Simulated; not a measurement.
# The vacancy V_Li in LiLaO2 (P2_1/c) at charge +1, part 2 of 2

Aim: the structure, spin and electronic states of V_Li in LiLaO2 (P2_1/c) with charge +1. The model is a cell of 64 host atoms with 1 Li taken out.

Plane-wave PAW DFT, PBEsol and r2SCAN; relaxation and single points of a defect supercell at fixed charge in a uniform background.

So far: The structure; Relaxation, PBEsol.

## (2) Relaxation, PBEsol (continued)

Level of this step: plane-wave PAW DFT, PBEsol; relaxation of all atoms of a defect supercell at fixed charge in a uniform background.

Step by step:

```csv
step,energy less that of the first step (eV),largest force component (eV/Å)
1,0.0000,1.5708
2,-0.8145,0.9371
3,-1.1949,0.1626
4,-1.2116,0.0489
5,-1.2158,0.0432
6,-1.2193,0.0252
7,-1.2202,0.0181
```

The atoms that moved most (Å, from the sites as typed, ahead of the random displacement, the mean shift of all atoms taken out):

```csv
atom,dx,dy,dz,length
La31,-0.084,-0.214,-0.015,0.231
O51,-0.069,-0.163,0.144,0.228
O55,-0.150,0.146,0.018,0.210
Li7,-0.024,0.029,-0.158,0.162
O39,0.144,0.033,-0.048,0.155
Li15,-0.010,0.061,0.134,0.147
La27,0.134,0.016,-0.029,0.138
Li13,-0.024,-0.062,0.089,0.112
```

The largest force component ends at 0.0181 eV/Å, within the tolerance of 0.02 eV/Å. The energy fell by 1.22 eV, counted from the randomly displaced start.

The atoms nearest to the centre after the run:

```csv
atom,distance (Å)
O51,2.121
O55,2.204
O43,2.239
O39,2.280
La31,2.527
La27,2.814
O56,2.933
La26,3.060
```

## (3) Single point on the relaxed structure

Defect states can disperse in a cell of this size, so the energy is taken again at a 2×2×2 shifted mesh, on the relaxed structure. This run also reports how far each state near the gap is spread, and the spin density at the nuclei.

The sampling is now a 2×2×2 shifted mesh.

qp1_M2.point/input.yaml

```yaml
crystal:
  checkpoint: "../qp1_M2.relax.run"
  host: checkpoint
total_charge: 1
basis:
  ecutwfc: 420
  xc_grid: 2
hamiltonian:
  xc: pbesol
kpoints:
  mp_grid: { grid: [2, 2, 2], shift: [0.5, 0.5, 0.5] }
magnetization:
  spin_polarized: true
  initial_magnetization: 2
  spin_locking: { lock_magnetization: hard }
scf:
  occupations: { method: fermi_dirac, width: 0.01 }
  max_iter: 100
output:
  forces: true
  eigenvalues: true
  charged_corrections:
    epsilon: [4.5, 4.58, 4.51]
    static_epsilon: [[20.94, 0.0, 1.74], [0.0, 19.87, 0.0], [1.74, 0.0, 23.55]]
    defect_position: [0.664295, 0.67611, 0.652774]
  eigenstates: { localisation: true }
  populations: true
  efg: {}
checkpoint:
  read: "../qp1_M2.relax.run"
  write: "../qp1_M2.point.run"
  compress: false
  write_wavefunctions: false
  write_every: 100000
```

Run with:

```sh
dft run input.yaml --threads 4 --pin off --max-ram 7536MiB --backend cpu --events-out ev --progress --plain --runs-dir out
```

Numbers of over 12 decimals in the logs are rounded to 6 here.

Output:

```text
[...]
crystal.checkpoint: the structure is that of <dir>, a `relax` run, at its step 7: its result, under pbesol at a charge of 1 e; 63 atoms read, 0 with a starting moment; crystal.structure_sha256 for this input is
La: projections on atomic orbitals take those of the free atom [Kr 4d10] 4f0 5s2 5p6 5d1 6s2, of charge +0.00 (hamiltonian.pseudopotentials.projection_atoms); the dataset's partial waves leave at most 1.9e-5 of an orbital's norm unspanned inside its sphere
La: output.efg is read without spin–orbit coupling, which moves field gradients at and beside such atoms by some per cent and up to a factor of two; PAW files take it under magnetization.noncollinear and magnetization.spin_orbit
[...]
Crystal: 63 atoms, lattice volume = 819.245 Å³
Basis set: ecut = 420 eV, 16015 PW (Γ), exchange–correlation on 150×128×150 points (8 copies of the dense FFT grid, shifted against one another)
Bands: 270, of which v1, the nominal top of the filled ones, is band 206 counted from 1 (205 counted from 0)
Symmetry: 1 space group operations
[...]
k-points: 4 of 8 (time reversal used)
[...]
Stability of the state it starts from, as read at its close in the collinear treatment: not read negative (Ritz values of 1 − χ₀K, real part plus size of imaginary part, from 0.99 to 1.2, by its mixing steps under no symmetry); [...]
Starting moments: Σ|m| = 2 μB on 63 of 63 sites; this step starts from the density that it was given
[...]
iter 1 solved again at ethr=9.22e-6 eV; its pass at ethr=3.10e-3 eV (dr2=3.80e-2 eV) is discarded
SCF iter   1: F=—  HF=-119678.443356 eV  |F-HF|=—  |Δ(HF+E_count)|=         —  Δρ=2.35e-3 (↑8.59e-5 ↓2.35e-3)  dr2=3.72e-2  dr2_m=1.06e-2  M=2.000 μB ∫|m|=2.234 μB  β_m=0.30  ethr=9.22e-6  ⟨swp⟩=10.0  Hψ=14871  notcnv=0  defer=5
[...]
spin=Collinear: Kerker preconditioning applied to the charge; magnetization (m = ρ↑ − ρ↓) channel mixes plain (no charge-response kernel on spin).
SCF iter   2: F=—  HF=-119678.441473 eV  |F-HF|=—  |Δ(HF+E_count)|=   1.88e-3  Δρ=1.38e-3 (↑3.25e-4 ↓1.38e-3)  dr2=8.17e-3  dr2_m=4.30e-3  M=2.000 μB ∫|m|=2.233 μB  β_m=0.44  ethr=9.04e-6  ⟨swp⟩=4.1  Hψ=2893  notcnv=0  defer=2
[...]
SCF iter  15: F=-119678.441379 eV  HF=-119678.441379 eV  |F-HF|=1.86e-9  |Δ(HF+E_count)|=  8.59e-10  Δρ=3.46e-7 (↑2.04e-7 ↓3.46e-7)  dr2=3.58e-9  dr2_m=1.42e-10  M=2.000 μB ∫|m|=2.236 μB  ethr=3.06e-12  ⟨swp⟩=2.0  Hψ=3785  notcnv=0
SCF 1 converged in 15 iterations: F = -119678.441379 eV  dr2 = 3.58e-9
[...]
SCF converged after 15 iterations
[...]
Magnetization: 2.0000 μB (207.0000 up, 205.0000 down)
Absolute magnetization: 2.2379 μB (∫|ρ↑−ρ↓|, with the PAW one-centre terms)
[...]
Per-site moments (μB) at R_I (Å): [(-0.000442068, 0.787929), (-0.000352297, 0.786727), (-0.00053274, 0.786690), [... 60 left out ...]
Free energy (F): -119678.441379 eV
[...]
Internal energy: -119678.434160 eV  (E = F + TS)
E sigma→0 (E₀):  -119678.437769 eV
Entropy (-TS):   -0.007220 eV (-0.115 meV/atom)
Fermi energy:    8.424278 (↑ 10.451449, ↓ 8.401401) eV
[...]
--- Forces (eV/Å), atoms counted from 1 ---
  atom   1  Li     0.01487714     0.01244933     0.01340035
  atom   2  Li     0.01095349     0.00052976    -0.00068609
  [... 16 atoms left out ...]
  atom  19  La    -0.03437555    -0.01881647     0.00636199
  [... 6 atoms left out ...]
  atom  26  La     0.07502446    -0.02664111    -0.02682893
  atom  27  La     0.00079585    -0.01599645     0.05168349
  [... 3 atoms left out ...]
  atom  31  La    -0.03300275     0.02861208    -0.07947999
  [... 7 atoms left out ...]
  atom  39  O     -0.01610320    -0.00311417     0.03337205
  [... 3 atoms left out ...]
  atom  43  O     -0.03156710     0.02874137     0.00506987
  [... 7 atoms left out ...]
  atom  51  O      0.04548006    -0.02986472    -0.00316459
  [... 3 atoms left out ...]
  atom  55  O      0.00730341    -0.01705664     0.00214017
  atom  56  O     -0.02528212     0.02744489     0.01319558
  [... 7 atoms left out ...]
  max |Σ_I F_I| component: 1.67e-5 eV/Å
--- PAW observables at the nuclei: V_zz in 10²¹ V/m², potentials from the cell's mean, atoms counted from 1 ---
  atom   1  Li V_zz =    -0.126000   η = 0.9553   by run symmetry: allowed
            electrostatic potential = -173.983670 V   contact ρ = 93.089064 e/Å³   contact ρ_s (e/Å³): all electrons -0.005445, valence -0.005373
  [... 34 lines on atoms farther from the defect left out ...]
  atom  19  La V_zz =    +6.542903   η = 0.4287   by run symmetry: allowed
[...]
atom  26  La V_zz =    -7.076336   η = 0.8193   by run symmetry: allowed
[...]
atom  27  La V_zz =   +11.688447   η = 0.6290   by run symmetry: allowed
[...]
atom  31  La V_zz =    +6.480894   η = 0.6732   by run symmetry: allowed
[...]
atom  39  O  V_zz =    -1.388006   η = 0.7999   by run symmetry: allowed
[...]
atom  43  O  V_zz =    +1.213530   η = 0.5639   by run symmetry: allowed
[...]
atom  51  O  V_zz =    +1.685183   η = 0.9800   by run symmetry: allowed
[...]
atom  55  O  V_zz =    -1.934853   η = 0.1556   by run symmetry: allowed
[...]
atom  56  O  V_zz =    -1.519421   η = 0.7935   by run symmetry: allowed
[...]
--- Charged-cell corrections in eV (Makov–Payne, q = +1.000 e, ε = [4.500, 4.580, 4.510] of the electrons, [[20.940, 0.000, 1.740], [0.000, 19.870, 0.000], [1.740, 0.000, 23.550]] with the ions) ---
[...]
F Makov-Payne    = n/a  (the rows are of the electrons' constant alone; dft place-levels tells what screens the charge)
[...]
--- Band table (eV; the first three rows and the last of 8) ---
[...]
[... further k-points left out ...]
--- Löwdin populations: 63 sites ---
  site symbol       q [e]    m [muB]
     0     Li      2.2534    -0.0012
     1     Li      2.2548    -0.0009
  [... 16 atoms left out ...]
    18     La     10.2141    -0.0013
  [... 6 atoms left out ...]
    25     La     10.1824    -0.0056
    26     La     10.1530    -0.0076
  [... 3 atoms left out ...]
    30     La     10.1170    -0.0083
  [... 7 atoms left out ...]
    38      O      6.5367     0.0665
  [... 3 atoms left out ...]
    42      O      6.5603     0.0744
  [... 7 atoms left out ...]
    50      O      6.5929     0.0994
  [... 3 atoms left out ...]
    54      O      6.6243     0.0557
    55      O      6.6934     0.0560
  [... 7 atoms left out ...]
  spilling = 0.004199 (of n_electrons = 412.000000)
```

The job ended after 4.2 min (4 threads of Arm Neoverse V1, shared host; peak memory 4.7 GiB).

Under PBEsol at a 2×2×2 shifted mesh the largest force component on this structure is 0.08 eV/Å.

States next to the filling edge at the first k-point, on the run's own zero (eigenstates.tsv). The participation number counts the atoms that a state is spread over, of 63; bands count from 0.

```csv
spin,band,energy (eV),occupation,participation,largest share on,share
down,199,8.182,1.00,30.5,O60,0.06
down,200,8.225,1.00,26.8,O58,0.10
down,201,8.272,1.00,33.8,O52,0.07
down,202,8.291,1.00,29.5,O57,0.07
down,203,8.306,1.00,30.0,O51,0.08
down,204,8.329,1.00,25.1,O43,0.11
down,205,8.459,0.00,31.0,O47,0.06
down,206,8.489,0.00,26.3,O51,0.07
down,207,12.631,0.00,38.7,La25,0.06
down,208,12.664,0.00,39.5,La30,0.05
down,209,12.681,0.00,35.4,La27,0.07
up,201,8.176,1.00,34.6,O52,0.06
up,202,8.190,1.00,27.5,O51,0.10
up,203,8.201,1.00,31.2,O48,0.06
up,204,8.225,1.00,32.0,O49,0.06
up,205,8.324,1.00,32.2,O32,0.05
up,206,8.347,1.00,30.9,O63,0.06
up,207,12.626,0.00,38.7,La25,0.06
up,208,12.659,0.00,39.5,La20,0.05
up,209,12.677,0.00,35.6,La27,0.07
up,210,12.724,0.00,37.1,La19,0.06
up,211,12.832,0.00,31.8,La28,0.07
```

Valence electrons by atom (Löwdin), nearest atoms first, with the excess over far atoms of the same element, which can also hold differences between inequivalent host sites (the log counts sites from 0):

```csv
atom,distance from the centre (Å),electrons,excess
O51,2.12,6.593,-0.084
O55,2.20,6.624,-0.053
O43,2.24,6.560,-0.117
O39,2.28,6.537,-0.141
La31,2.53,10.117,-0.102
La27,2.81,10.153,-0.066
O56,2.93,6.693,0.016
La26,3.06,10.182,-0.036
```

The largest moments in the atoms' spheres: O46 0.10, O47 0.09, O49 0.08, O32 0.08, O44 0.08, O51 0.08 μB.

Isotropic hyperfine couplings from the contact spin densities (Fermi contact term with core polarisation, no dipolar part), the largest:

```csv
atom,isotope,distance from the centre (Å),contact spin density (e/Å³),A (MHz)
La20,139La,4.61,-0.126,-5.9
La24,139La,5.34,-0.106,-5.0
La22,139La,3.61,-0.0996,-4.7
La19,139La,3.16,-0.0992,-4.7
La30,139La,5.70,-0.0970,-4.6
La31,139La,2.53,-0.0945,-4.5
La18,139La,5.76,-0.0938,-4.4
La27,139La,2.81,-0.0867,-4.1
La25,139La,6.46,-0.0846,-4.0
La21,139La,5.24,-0.0763,-3.6
```

## (4) Single point on the relaxed structure, r2SCAN

r2SCAN on the same structure is run to see how far the result rests on the functional, though not on the errors that semilocal functionals share; the sampling changes too, to one point at (¼, ¼, ¼), so differences hold both changes.

The sampling is now one point at (¼, ¼, ¼).

qp1_M2.r2scan/input.yaml

```yaml
crystal:
  checkpoint: "../qp1_M2.relax.run"
  host: checkpoint
total_charge: 1
basis:
  ecutwfc: 500
  xc_grid: 2
hamiltonian:
  xc: r2scan
kpoints:
  mp_grid: { grid: [1, 1, 1], shift: [0.25, 0.25, 0.25] }
magnetization:
  spin_polarized: true
  initial_magnetization: 2
  spin_locking: { lock_magnetization: hard }
scf:
  occupations: { method: fermi_dirac, width: 0.01 }
  max_iter: 100
output:
  forces: true
  eigenvalues: true
  charged_corrections:
    epsilon: [4.5, 4.58, 4.51]
    static_epsilon: [[20.94, 0.0, 1.74], [0.0, 19.87, 0.0], [1.74, 0.0, 23.55]]
    defect_position: [0.664295, 0.67611, 0.652774]
checkpoint:
  write: "../qp1_M2.r2scan.run"
  compress: false
  write_wavefunctions: false
  write_every: 100000
```

Output:

```text
[...]
Warning: where an SCF of this run starts from atoms to list the orders of its open shells, La (sites 15, 16, 17, 18, 19, 20, 21, 22, 23, 24, 25, 26, 27, 28, 29, 30, from 0) starts with 0.13 μB on its 4f shell, in the place of the 0.03 μB that the deck gives [...]
Warning: This run holds its total moment fixed (magnetization.spin_locking.lock_magnetization: hard) and mixes its density by anderson or broyden (scf.mixing.algorithm, typed or taken by auto). [...]
[...]
Crystal: 63 atoms, lattice volume = 819.245 Å³
Basis set: ecut = 500 eV, 20857 PW (Γ), exchange–correlation on 162×144×162 points (8 copies of the dense FFT grid, shifted against one another)
Bands: 270, of which v1, the nominal top of the filled ones, is band 206 counted from 1 (205 counted from 0)
Symmetry: 1 space group operations
[...]
k-points: 1
[...]
Fermi energy:    8.298172 (↑ 10.605496, ↓ 8.298149) eV
[...]
--- Forces (eV/Å), atoms counted from 1 ---
  atom   1  Li     0.01244497    -0.02446962    -0.00405020
  atom   2  Li     0.00300772    -0.02429074    -0.01765387
  [... 16 atoms left out ...]
  atom  19  La     0.00736175     0.07940701     0.03525643
  [... 6 atoms left out ...]
  atom  26  La    -0.02261316    -0.05213056    -0.04793992
  atom  27  La    -0.01095023    -0.00868899    -0.05017667
  [... 3 atoms left out ...]
  atom  31  La     0.01086952    -0.05880439     0.02941983
  [... 7 atoms left out ...]
  atom  39  O     -0.10455380    -0.01713900    -0.03401479
  [... 3 atoms left out ...]
  atom  43  O     -0.13407513    -0.00101193     0.00405208
  [... 7 atoms left out ...]
  atom  51  O     -0.05422822     0.00247710    -0.09175293
  [... 3 atoms left out ...]
  atom  55  O     -0.04375289     0.08737924     0.14298737
  atom  56  O      0.00130173    -0.03887124     0.11419735
  [... 7 atoms left out ...]
  max |Σ_I F_I| component: 1.06e-3 eV/Å
[...]
--- Band table (eV) ---
[...]
[key lines of the parts left out:]
SCF converged after 18 iterations
Magnetization: 2.0000 μB (207.0000 up, 205.0000 down)
Free energy (F): -121621.767925 eV
```

Wall time 2.1 min (4 threads); peak memory 3.6 GiB; 8.4 min of CPU time.

Under r2SCAN at one point at (¼, ¼, ¼) the largest force component on this structure is 0.15 eV/Å, so it isn't at rest in these settings. Filled and empty levels lie 0.14 eV apart, against 0.12 eV under PBEsol at the same k-points.

The largest moments in the atoms' spheres: O49 0.11, O46 0.11, O51 0.10, O44 0.09, O47 0.09, O32 0.08 μB.

From the caveats of place-levels on the PBEsol run of this state at a 2×2×2 shifted mesh, each cut to its opening words:

- charge +1 (2 μB): it parts from the run at its places by a charge that spreads by about 3.5 Å along one vector (1.3 Å or more is wide), by its potential at epsilon [4.5, 4.58, [...]
- charge +1 (2 μB): its displacements don't fall off away from the defect: farther atoms stand 0.036 Å off the host's places
- charge +1 (2 μB): its moments are held at its close (magnetization.spin_locking), by a field of 0.023 eV a Bohr magneton, and its energy and levels are of the state that this [...]

## (5) What came out

```
charge                                                                 : +1
total moment                                                           : 2.00 μB, locked in the input
energy gained in the first finished relaxation of this state as set up : 1.22 eV, from the randomly displaced start
largest displacement from the ideal sites (PBEsol)                     : 0.23 Å
atoms nearest to the centre (PBEsol)                                   : O 2.12, O 2.20, O 2.24, O 2.28, La 2.53, La 2.81 Å
states at the filling edge                                             : filled in part
largest moment in an atom's sphere                                     : 0.10 μB on O46
largest moment in an atom's sphere                                     : 0.11 μB on O49; 2 others come within a tenth of that
```

**Reading.** At charge +1 the cell relaxes by 1.22 eV from its start (a figure that depends in part on that start) in its first finished relaxation; after the last one (PBEsol) atoms stand up to 0.23 Å from the ideal sites. place-levels (PBEsol) holds charge +1 at 0 μB (lowest) and 2 μB (0.02 eV over the lowest), and puts (+1/0) at 0.00 eV (with band filling) above the valence top, with a gap of 3.74 eV. The energy fell by 1.220 eV from the randomly displaced start; against the sites as typed, La31 ends farthest off, by 0.23 Å, once the mean shift is taken out. Under PBEsol at a 2×2×2 shifted mesh, some levels at the filling edge are filled in part, under a smearing of 0.01 eV. Under PBEsol the spin or a carrier reads as spread out; as far as it is, those hyperfine couplings shrink as the cell grows and aren't those of a centre alone. Under r2SCAN at one point at (¼, ¼, ¼), the place-levels run that reads this state adds a band-filling term of -0.10 eV, which it does where it finds carriers beyond a band edge of the host. What this leaves open: PBEsol makes the gap too small and tends to spread out bound carriers; spin–orbit coupling, which can matter with heavy atoms, is left out.

[Logs are printed without paths, hosts, clocks, repeated set-up lines and the standing remarks that a program may print on its own settings, such as how far it seeks lower states.]

[Hosts, paths, dates, database ids (printed as entryN), source tags and the programs' standing remarks are cut or masked in the printed files.]

[A defect's name tells the site on which it was built; relaxed atoms can leave that site.]

[For some hosts the program warned that the k-mesh of the response run may be too coarse for force constants and the static dielectric constant; such warnings are not shown here.]
